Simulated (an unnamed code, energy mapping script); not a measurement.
**GdAg2: J from the energies of magnetic orders**

Aim: the exchange couplings of GdAg2 from the energies of a few collinear orders, and the ordering temperature that they give.

Method: PBE with U on Gd f by linear response, ortho-atomic projectors; plane waves, U on orthogonalised atomic orbitals unless named otherwise, collinear spin, no spin–orbit coupling, in the unnamed code.

This is a report of a sequence of runs, with most program output left out.

**1. Set-up**

The structure is tetragonal, space group I4/mmm (No. 139). The conventional cell has a = 3.743 Å, b = 3.743 Å, c = 9.352 Å, α = 90.00°, β = 90.00°, γ = 90.00°. Nearest to Gd lie 10 Ag at 3.06 to 3.10 Å. Nearest to Ag lie 5 Ag at 3.01 to 3.24 Å and 5 Gd at 3.06 to 3.10 Å. Farther neighbours are not listed.

With a computed U no number in the result is fitted to experiment, though U carries the errors of its own one-shot run.

**2. The Hubbard U from the response of the shell**

A small shift of the shell's potential moves charge, once with all else frozen (χ₀) and once with the crystal screening it (χ); U is the difference of their inverses, taken as matrices. The response is summed over a mesh of wavevectors, so that a shifted site feels less of its own images.

input.yaml reads:

```yaml
crystal:
  lattice:
    - [3.743, 0.0, 0.0]
    - [-1.8715, 1.8715, 4.676]
    - [0.0, -7.486, 0.0]
  atoms:
    - { symbol: Gd, position: [0.0, 0.0, 0.5], spin: 7.0 }
    - { symbol: Gd, position: [0.0, 0.0, 0.0], spin: -7.0 }
    - { symbol: Ag, position: [0.327, 0.654, 0.6635] }
    - { symbol: Ag, position: [0.327, 0.654, 0.1635] }
    - { symbol: Ag, position: [0.673, 0.346, 0.8365] }
    - { symbol: Ag, position: [0.673, 0.346, 0.3365] }
magnetization:
  spin_polarized: true
kpoints:
  mp_grid: { grid: [8, 8, 4] }
hamiltonian:
  xc: pbe
  hubbard:
    sites: [{ species: Gd, l: f, u_eff: linear-response }]
    projectors: ortho-atomic
    lr: { qmesh: [2, 2, 1], qmesh_shift: [0.5, 0.5, 0.5] }
scf:
  occupations: { method: fermi_dirac, width: 0.1 }
output:
  eigenvalues: true
```

Run with:

```console
dft run input.yaml --threads 4 --pin off --max-ram 8192MiB --backend cpu --events-out ev --progress --plain --runs-dir out
```

Run time: 13 min. Hardware: 4 threads of Arm Neoverse V2, shared host; peak memory 6.1 GiB; 53 min of CPU time.

The response of each shell:

```csv
site,electrons,χ₀ (1/eV),χ (1/eV),U (eV)
Gd1,7.149,-0.5918,-0.1475,5.09
Gd2,7.149,-0.5918,-0.1475,5.09
```

For Gd1 the on-site elements alone give 1/χ₀ − 1/χ = 5.09 eV, the inverses of the full matrices 5.09 eV, and the program reports 5.09 eV. The state, moments and gap printed next belong to the closing SCF at this U.

The mean over each element's sites is typed into the runs below, where the first set of runs used U = 6 eV on Gd f, ortho-atomic projectors.

**3. Seed run in the crystal's own cell**

A corrected shell can settle in several orbital fillings. One parallel run, with an occupation width a fifth wider than the orders use, therefore is to supply the occupation matrices. All orders start from them.

input.yaml reads:

```yaml
crystal:
  lattice:
    - [-1.8715, 1.8715, 4.676]
    - [1.8715, -1.8715, 4.676]
    - [1.8715, 1.8715, -4.676]
  atoms:
    - { symbol: Gd, position: [0.0, 0.0, 0.0], spin: 7.0 }
    - { symbol: Ag, position: [0.327, 0.327, 0.0] }
    - { symbol: Ag, position: [0.673, 0.673, 0.0] }
magnetization:
  spin_polarized: true
kpoints:
  mp_grid: { grid: [14, 14, 14] }
hamiltonian:
  xc: pbe
  hubbard:
    sites: [{ species: Gd, l: f, u_eff: 5.09 }]
    projectors: ortho-atomic
scf:
  occupations: { method: fermi_dirac, width: 0.12 }
output:
  eigenvalues: true
```

Wall time 18 s (4 threads); peak memory 1.2 GiB; 69 s of CPU time.

This step gave:

```yaml
final_state: ferromagnetic
electrons_in_the_corrected_shells: 7.016 e
largest_moment: 7.111 μB
```

**4. Parallel start in cell A (6 atoms)**

Each cell gets its own parallel run on the same mesh, so that most of the mesh error cancels in the differences.

input.yaml reads:

```yaml
crystal:
  lattice:
    - [3.743, 0.0, 0.0]
    - [-1.8715, 1.8715, 4.676]
    - [0.0, -7.486, 0.0]
  atoms:
    - { symbol: Gd, position: [0.0, 0.0, 0.5], spin: 7.0 }
    - { symbol: Gd, position: [0.0, 0.0, 0.0], spin: 7.0 }
    - { symbol: Ag, position: [0.327, 0.654, 0.6635] }
    - { symbol: Ag, position: [0.327, 0.654, 0.1635] }
    - { symbol: Ag, position: [0.673, 0.346, 0.8365] }
    - { symbol: Ag, position: [0.673, 0.346, 0.3365] }
magnetization:
  spin_polarized: true
kpoints:
  mp_grid: { grid: [11, 11, 6] }
hamiltonian:
  xc: pbe
  hubbard:
    sites:
      - { species: Gd, l: f, u_eff: 5.09 }
      - { site: 0, l: f, u_eff: 5.09, starting_ns: [{ spin: up, occupation_matrix: gd1_major }, { spin: down, occupation_matrix: gd1_minor }] }
      - { site: 1, l: f, u_eff: 5.09, starting_ns: [{ spin: up, occupation_matrix: gd1_major }, { spin: down, occupation_matrix: gd1_minor }] }
    projectors: ortho-atomic
    occupation_matrices:
      gd1_major:
        matrix:
          - [0.999, 0.0, 0.0, 0.0, 0.0, 0.0, 0.0]
          - [0.0, 0.999, 0.0, 0.0, 0.0, 0.0, 0.0]
          - [0.0, 0.0, 0.999, 0.0, 0.0, 0.0, 0.0]
          - [0.0, 0.0, 0.0, 0.999, 0.0, 0.0, 0.0]
          - [0.0, 0.0, 0.0, 0.0, 0.999, 0.0, 0.0]
          - [0.0, 0.0, 0.0, 0.0, 0.0, 0.999, 0.0]
          - [0.0, 0.0, 0.0, 0.0, 0.0, 0.0, 0.999]
      gd1_minor:
        matrix:
          - [0.003, 0.0, 0.0, 0.0, 0.0, 0.0, 0.0]
          - [0.0, 0.003, 0.0, 0.0, 0.0, 0.001, 0.0]
          - [0.0, 0.0, 0.003, 0.0, 0.0, 0.0, -0.001]
          - [0.0, 0.0, 0.0, 0.003, 0.0, 0.0, 0.0]
          - [0.0, 0.0, 0.0, 0.0, 0.003, 0.0, 0.0]
          - [0.0, 0.001, 0.0, 0.0, 0.0, 0.003, 0.0]
          - [0.0, 0.0, -0.001, 0.0, 0.0, 0.0, 0.003]
scf:
  occupations: { method: fermi_dirac, width: 0.1 }
output:
  eigenvalues: true
```

It took 83 s on 4 threads; peak memory 3 GiB.

Spin moment in the sphere by atom:

```csv
atom,spin moment in the sphere (μB)
Gd1,7.11
Gd2,7.11
Ag3,0.00
Ag4,0.00
Ag5,0.00
Ag6,0.00
```

The run ends ferromagnetic.

**5. Run 2 (compensated +−; cell A, 6 atoms)**

This order reverses 2 of the 4 neighbours at 3.74 Å, 4 of the 4 neighbours at 5.29 Å and 4 of the 8 neighbours at 5.37 Å, counted for an average magnetic atom.

input.yaml, as its differences from that of step 4:

```diff
@@ -7,3 +7,3 @@
     - { symbol: Gd, position: [0.0, 0.0, 0.5], spin: 7.0 }
-    - { symbol: Gd, position: [0.0, 0.0, 0.0], spin: 7.0 }
+    - { symbol: Gd, position: [0.0, 0.0, 0.0], spin: -7.0 }
     - { symbol: Ag, position: [0.327, 0.654, 0.6635] }
@@ -22,3 +22,3 @@
       - { site: 0, l: f, u_eff: 5.09, starting_ns: [{ spin: up, occupation_matrix: gd1_major }, { spin: down, occupation_matrix: gd1_minor }] }
-      - { site: 1, l: f, u_eff: 5.09, starting_ns: [{ spin: up, occupation_matrix: gd1_major }, { spin: down, occupation_matrix: gd1_minor }] }
+      - { site: 1, l: f, u_eff: 5.09, starting_ns: [{ spin: up, occupation_matrix: gd1_minor }, { spin: down, occupation_matrix: gd1_major }] }
     projectors: ortho-atomic
```

The job ended after 35 s (4 threads; peak memory 2.8 GiB; 2.3 min of CPU time).

Spin moment in the sphere by atom:

```csv
atom,spin moment in the sphere (μB)
Gd1,7.13
Gd2,-7.13
Ag3,0.00
Ag4,0.00
Ag5,0.00
Ag6,0.00
```

The run ends antiferromagnetic, 4.64 meV a magnetic atom below the parallel order of its cell (energies taken at zero occupation width, not the printed F).

**6. Parallel start in cell B (6 atoms)**

The parallel order again, as the reference for this cell.

This run holds the same structure in another cell (a 3.743 → 5.293 Å, b 5.373 → 5.293 Å, c 7.486 → 5.373 Å, α 110.4 → 90.0°, β 90.0 → 119.5°, γ 110.4 → 90.0°).

input.yaml reads:

```yaml
crystal:
  lattice:
    - [-3.743, 3.743, 0.0]
    - [3.743, 3.743, 0.0]
    - [1.8715, -1.8715, -4.676]
  atoms:
    - { symbol: Gd, position: [0.0, 0.0, 0.0], spin: 7.0 }
    - { symbol: Gd, position: [0.5, 0.5, 0.0], spin: 7.0 }
    - { symbol: Ag, position: [0.673, 0.0, 0.346] }
    - { symbol: Ag, position: [0.173, 0.5, 0.346] }
    - { symbol: Ag, position: [0.327, 0.0, 0.654] }
    - { symbol: Ag, position: [0.827, 0.5, 0.654] }
magnetization:
  spin_polarized: true
kpoints:
  mp_grid: { grid: [9, 7, 9] }
hamiltonian:
  xc: pbe
  hubbard:
    sites:
      - { species: Gd, l: f, u_eff: 5.09 }
      - { site: 0, l: f, u_eff: 5.09, starting_ns: [{ spin: up, occupation_matrix: gd1_major }, { spin: down, occupation_matrix: gd1_minor }] }
      - { site: 1, l: f, u_eff: 5.09, starting_ns: [{ spin: up, occupation_matrix: gd1_major }, { spin: down, occupation_matrix: gd1_minor }] }
    projectors: ortho-atomic
    occupation_matrices:
      gd1_major:
        matrix:
          - [0.999, 0.0, 0.0, 0.0, 0.0, 0.0, 0.0]
          - [0.0, 0.999, 0.0, 0.0, 0.0, 0.0, 0.0]
          - [0.0, 0.0, 0.999, 0.0, 0.0, 0.0, 0.0]
          - [0.0, 0.0, 0.0, 0.999, 0.0, 0.0, 0.0]
          - [0.0, 0.0, 0.0, 0.0, 0.999, 0.0, 0.0]
          - [0.0, 0.0, 0.0, 0.0, 0.0, 0.999, 0.0]
          - [0.0, 0.0, 0.0, 0.0, 0.0, 0.0, 0.999]
      gd1_minor:
        matrix:
          - [0.003, 0.0, 0.0, 0.0, 0.0, 0.0, 0.0]
          - [0.0, 0.003, 0.0, 0.0, 0.0, 0.001, 0.0]
          - [0.0, 0.0, 0.003, 0.0, 0.0, 0.0, -0.001]
          - [0.0, 0.0, 0.0, 0.003, 0.0, 0.0, 0.0]
          - [0.0, 0.0, 0.0, 0.0, 0.003, 0.0, 0.0]
          - [0.0, 0.001, 0.0, 0.0, 0.0, 0.003, 0.0]
          - [0.0, 0.0, -0.001, 0.0, 0.0, 0.0, 0.003]
scf:
  occupations: { method: fermi_dirac, width: 0.1 }
output:
  eigenvalues: true
```

It took 41 s on 4 threads; peak memory 1.7 GiB.

The run ends ferromagnetic. For each magnetic atom its energy differs from the parallel run of the first cell by -0.14 meV, an error that one common reference would have brought in.

**7. Order 4: compensated +−, cell B of 6 atoms**

This order reverses 4 of the 4 neighbours at 3.74 Å, 0 of the 4 neighbours at 5.29 Å and 4 of the 8 neighbours at 5.37 Å, counted for an average magnetic atom.

input.yaml, as its differences from that of step 6:

```diff
@@ -7,3 +7,3 @@
     - { symbol: Gd, position: [0.0, 0.0, 0.0], spin: 7.0 }
-    - { symbol: Gd, position: [0.5, 0.5, 0.0], spin: 7.0 }
+    - { symbol: Gd, position: [0.5, 0.5, 0.0], spin: -7.0 }
     - { symbol: Ag, position: [0.673, 0.0, 0.346] }
@@ -22,3 +22,3 @@
       - { site: 0, l: f, u_eff: 5.09, starting_ns: [{ spin: up, occupation_matrix: gd1_major }, { spin: down, occupation_matrix: gd1_minor }] }
-      - { site: 1, l: f, u_eff: 5.09, starting_ns: [{ spin: up, occupation_matrix: gd1_major }, { spin: down, occupation_matrix: gd1_minor }] }
+      - { site: 1, l: f, u_eff: 5.09, starting_ns: [{ spin: up, occupation_matrix: gd1_minor }, { spin: down, occupation_matrix: gd1_major }] }
     projectors: ortho-atomic
```

It took 17 s on 4 threads; peak memory 1.6 GiB; 67 s of CPU time.

The run ends antiferromagnetic, 8.21 meV a magnetic atom below the parallel order of its cell (energies taken at zero occupation width, not the printed F).

**8. Order 5: parallel, cell C of 6 atoms**

This run holds the same structure in another cell (a 5.293 → 3.743 Å, b 5.293 → 3.743 Å, c 5.373 → 9.352 Å, β 119.5 → 90.0°).

input.yaml, as its differences from that of step 7:

```diff
@@ -2,12 +2,12 @@
   lattice:
-    - [-3.743, 3.743, 0.0]
-    - [3.743, 3.743, 0.0]
-    - [1.8715, -1.8715, -4.676]
+    - [0.0, -3.743, 0.0]
+    - [-3.743, 0.0, 0.0]
+    - [0.0, 0.0, -9.352]
   atoms:
+    - { symbol: Gd, position: [0.5, 0.5, 0.5], spin: 7.0 }
     - { symbol: Gd, position: [0.0, 0.0, 0.0], spin: 7.0 }
-    - { symbol: Gd, position: [0.5, 0.5, 0.0], spin: -7.0 }
-    - { symbol: Ag, position: [0.673, 0.0, 0.346] }
-    - { symbol: Ag, position: [0.173, 0.5, 0.346] }
-    - { symbol: Ag, position: [0.327, 0.0, 0.654] }
-    - { symbol: Ag, position: [0.827, 0.5, 0.654] }
+    - { symbol: Ag, position: [0.5, 0.5, 0.173] }
+    - { symbol: Ag, position: [0.0, 0.0, 0.673] }
+    - { symbol: Ag, position: [0.5, 0.5, 0.827] }
+    - { symbol: Ag, position: [0.0, 0.0, 0.327] }
 magnetization:
@@ -15,3 +15,3 @@
 kpoints:
-  mp_grid: { grid: [9, 7, 9] }
+  mp_grid: { grid: [10, 10, 4] }
 hamiltonian:
@@ -22,3 +22,3 @@
       - { site: 0, l: f, u_eff: 5.09, starting_ns: [{ spin: up, occupation_matrix: gd1_major }, { spin: down, occupation_matrix: gd1_minor }] }
-      - { site: 1, l: f, u_eff: 5.09, starting_ns: [{ spin: up, occupation_matrix: gd1_minor }, { spin: down, occupation_matrix: gd1_major }] }
+      - { site: 1, l: f, u_eff: 5.09, starting_ns: [{ spin: up, occupation_matrix: gd1_major }, { spin: down, occupation_matrix: gd1_minor }] }
     projectors: ortho-atomic
```

Wall time 22 s (4 threads); peak memory 1.3 GiB; 86 s of CPU time.

The run ends ferromagnetic. For each magnetic atom its energy differs from the parallel run of the first cell by 1.58 meV, an error that one common reference would have brought in.

**9. Compensated +− start in cell C (6 atoms)**

This order reverses 0 of the 4 neighbours at 3.74 Å, 0 of the 4 neighbours at 5.29 Å and 8 of the 8 neighbours at 5.37 Å, counted for an average magnetic atom.

input.yaml, as its differences from that of step 8:

```diff
@@ -7,3 +7,3 @@
     - { symbol: Gd, position: [0.5, 0.5, 0.5], spin: 7.0 }
-    - { symbol: Gd, position: [0.0, 0.0, 0.0], spin: 7.0 }
+    - { symbol: Gd, position: [0.0, 0.0, 0.0], spin: -7.0 }
     - { symbol: Ag, position: [0.5, 0.5, 0.173] }
@@ -22,3 +22,3 @@
       - { site: 0, l: f, u_eff: 5.09, starting_ns: [{ spin: up, occupation_matrix: gd1_major }, { spin: down, occupation_matrix: gd1_minor }] }
-      - { site: 1, l: f, u_eff: 5.09, starting_ns: [{ spin: up, occupation_matrix: gd1_major }, { spin: down, occupation_matrix: gd1_minor }] }
+      - { site: 1, l: f, u_eff: 5.09, starting_ns: [{ spin: up, occupation_matrix: gd1_minor }, { spin: down, occupation_matrix: gd1_major }] }
     projectors: ortho-atomic
```

It took 21 s on 4 threads; peak memory 1.3 GiB; 83 s of CPU time.

The run ends antiferromagnetic, 0.78 meV a magnetic atom above the parallel order of its cell (energies taken at zero occupation width, not the printed F).

**10. Parallel start in cell D (9 atoms)**

A new cell needs its own zero of energy.

input.yaml reads:

```yaml
crystal:
  lattice:
    - [0.0, -3.743, 0.0]
    - [-5.6145, -1.8715, 4.676]
    - [-5.6145, -1.8715, -4.676]
  atoms:
    - { symbol: Gd, position: [0.333333333, 0.666666667, 0.666666667], spin: 7.0 }
    - { symbol: Gd, position: [0.666666667, 0.333333333, 0.333333333], spin: 7.0 }
    - { symbol: Gd, position: [0.0, 0.0, 0.0], spin: 7.0 }
    - { symbol: Ag, position: [0.333333333, 0.993666667, 0.339666667] }
    - { symbol: Ag, position: [0.666666667, 0.660333333, 0.006333333] }
    - { symbol: Ag, position: [0.0, 0.327, 0.673] }
    - { symbol: Ag, position: [0.333333333, 0.339666667, 0.993666667] }
    - { symbol: Ag, position: [0.666666667, 0.006333333, 0.660333333] }
    - { symbol: Ag, position: [0.0, 0.673, 0.327] }
magnetization:
  spin_polarized: true
kpoints:
  mp_grid: { grid: [11, 11, 11] }
hamiltonian:
  xc: pbe
  hubbard:
    sites:
      - { species: Gd, l: f, u_eff: 5.09 }
      - { site: 0, l: f, u_eff: 5.09, starting_ns: [{ spin: up, occupation_matrix: gd1_major }, { spin: down, occupation_matrix: gd1_minor }] }
      - { site: 1, l: f, u_eff: 5.09, starting_ns: [{ spin: up, occupation_matrix: gd1_major }, { spin: down, occupation_matrix: gd1_minor }] }
      - { site: 2, l: f, u_eff: 5.09, starting_ns: [{ spin: up, occupation_matrix: gd1_major }, { spin: down, occupation_matrix: gd1_minor }] }
    projectors: ortho-atomic
    occupation_matrices:
      gd1_major:
        matrix:
          - [0.999, 0.0, 0.0, 0.0, 0.0, 0.0, 0.0]
          - [0.0, 0.999, 0.0, 0.0, 0.0, 0.0, 0.0]
          - [0.0, 0.0, 0.999, 0.0, 0.0, 0.0, 0.0]
          - [0.0, 0.0, 0.0, 0.999, 0.0, 0.0, 0.0]
          - [0.0, 0.0, 0.0, 0.0, 0.999, 0.0, 0.0]
          - [0.0, 0.0, 0.0, 0.0, 0.0, 0.999, 0.0]
          - [0.0, 0.0, 0.0, 0.0, 0.0, 0.0, 0.999]
      gd1_minor:
        matrix:
          - [0.003, 0.0, 0.0, 0.0, 0.0, 0.0, 0.0]
          - [0.0, 0.003, 0.0, 0.0, 0.0, 0.001, 0.0]
          - [0.0, 0.0, 0.003, 0.0, 0.0, 0.0, -0.001]
          - [0.0, 0.0, 0.0, 0.003, 0.0, 0.0, 0.0]
          - [0.0, 0.0, 0.0, 0.0, 0.003, 0.0, 0.0]
          - [0.0, 0.001, 0.0, 0.0, 0.0, 0.003, 0.0]
          - [0.0, 0.0, -0.001, 0.0, 0.0, 0.0, 0.003]
scf:
  occupations: { method: fermi_dirac, width: 0.1 }
output:
  eigenvalues: true
```

Elapsed: 2.9 min, on 4 threads; peak memory 6.5 GiB.

The run ends ferromagnetic. For each magnetic atom its energy differs from the parallel run of the first cell by 0.22 meV, an error that one common reference would have brought in.

**11. Uncompensated ++− start in cell D (9 atoms)**

This order reverses 1.33 of the 4 neighbours at 3.74 Å, 2.67 of the 4 neighbours at 5.29 Å and 5.33 of the 8 neighbours at 5.37 Å, counted for an average magnetic atom.

input.yaml, as its differences from that of step 10:

```diff
@@ -8,3 +8,3 @@
     - { symbol: Gd, position: [0.666666667, 0.333333333, 0.333333333], spin: 7.0 }
-    - { symbol: Gd, position: [0.0, 0.0, 0.0], spin: 7.0 }
+    - { symbol: Gd, position: [0.0, 0.0, 0.0], spin: -7.0 }
     - { symbol: Ag, position: [0.333333333, 0.993666667, 0.339666667] }
@@ -26,3 +26,3 @@
       - { site: 1, l: f, u_eff: 5.09, starting_ns: [{ spin: up, occupation_matrix: gd1_major }, { spin: down, occupation_matrix: gd1_minor }] }
-      - { site: 2, l: f, u_eff: 5.09, starting_ns: [{ spin: up, occupation_matrix: gd1_major }, { spin: down, occupation_matrix: gd1_minor }] }
+      - { site: 2, l: f, u_eff: 5.09, starting_ns: [{ spin: up, occupation_matrix: gd1_minor }, { spin: down, occupation_matrix: gd1_major }] }
     projectors: ortho-atomic
```

It took 2.7 min on 4 threads; peak memory 6.6 GiB; 11 min of CPU time.

The run ends ferrimagnetic, 5.04 meV a magnetic atom below the parallel order of its cell (energies taken at zero occupation width, not the printed F).

(Part 1 of 2 ends here.)

[Logs and program files are shortened in this print: banners, set-up blocks, solver, clock and traceback lines can be left out without a mark of their own.]

[Logs are printed without paths, hosts, clocks, repeated set-up lines and the standing remarks that a program may print on its own settings, such as how far it seeks lower states.]

[Hosts, paths, dates, database ids (printed as entryN), source tags and the programs' standing remarks are cut or masked in the printed files.]

[Where a cell is said to come from a database of computed structures, the database is the Materials Project.]
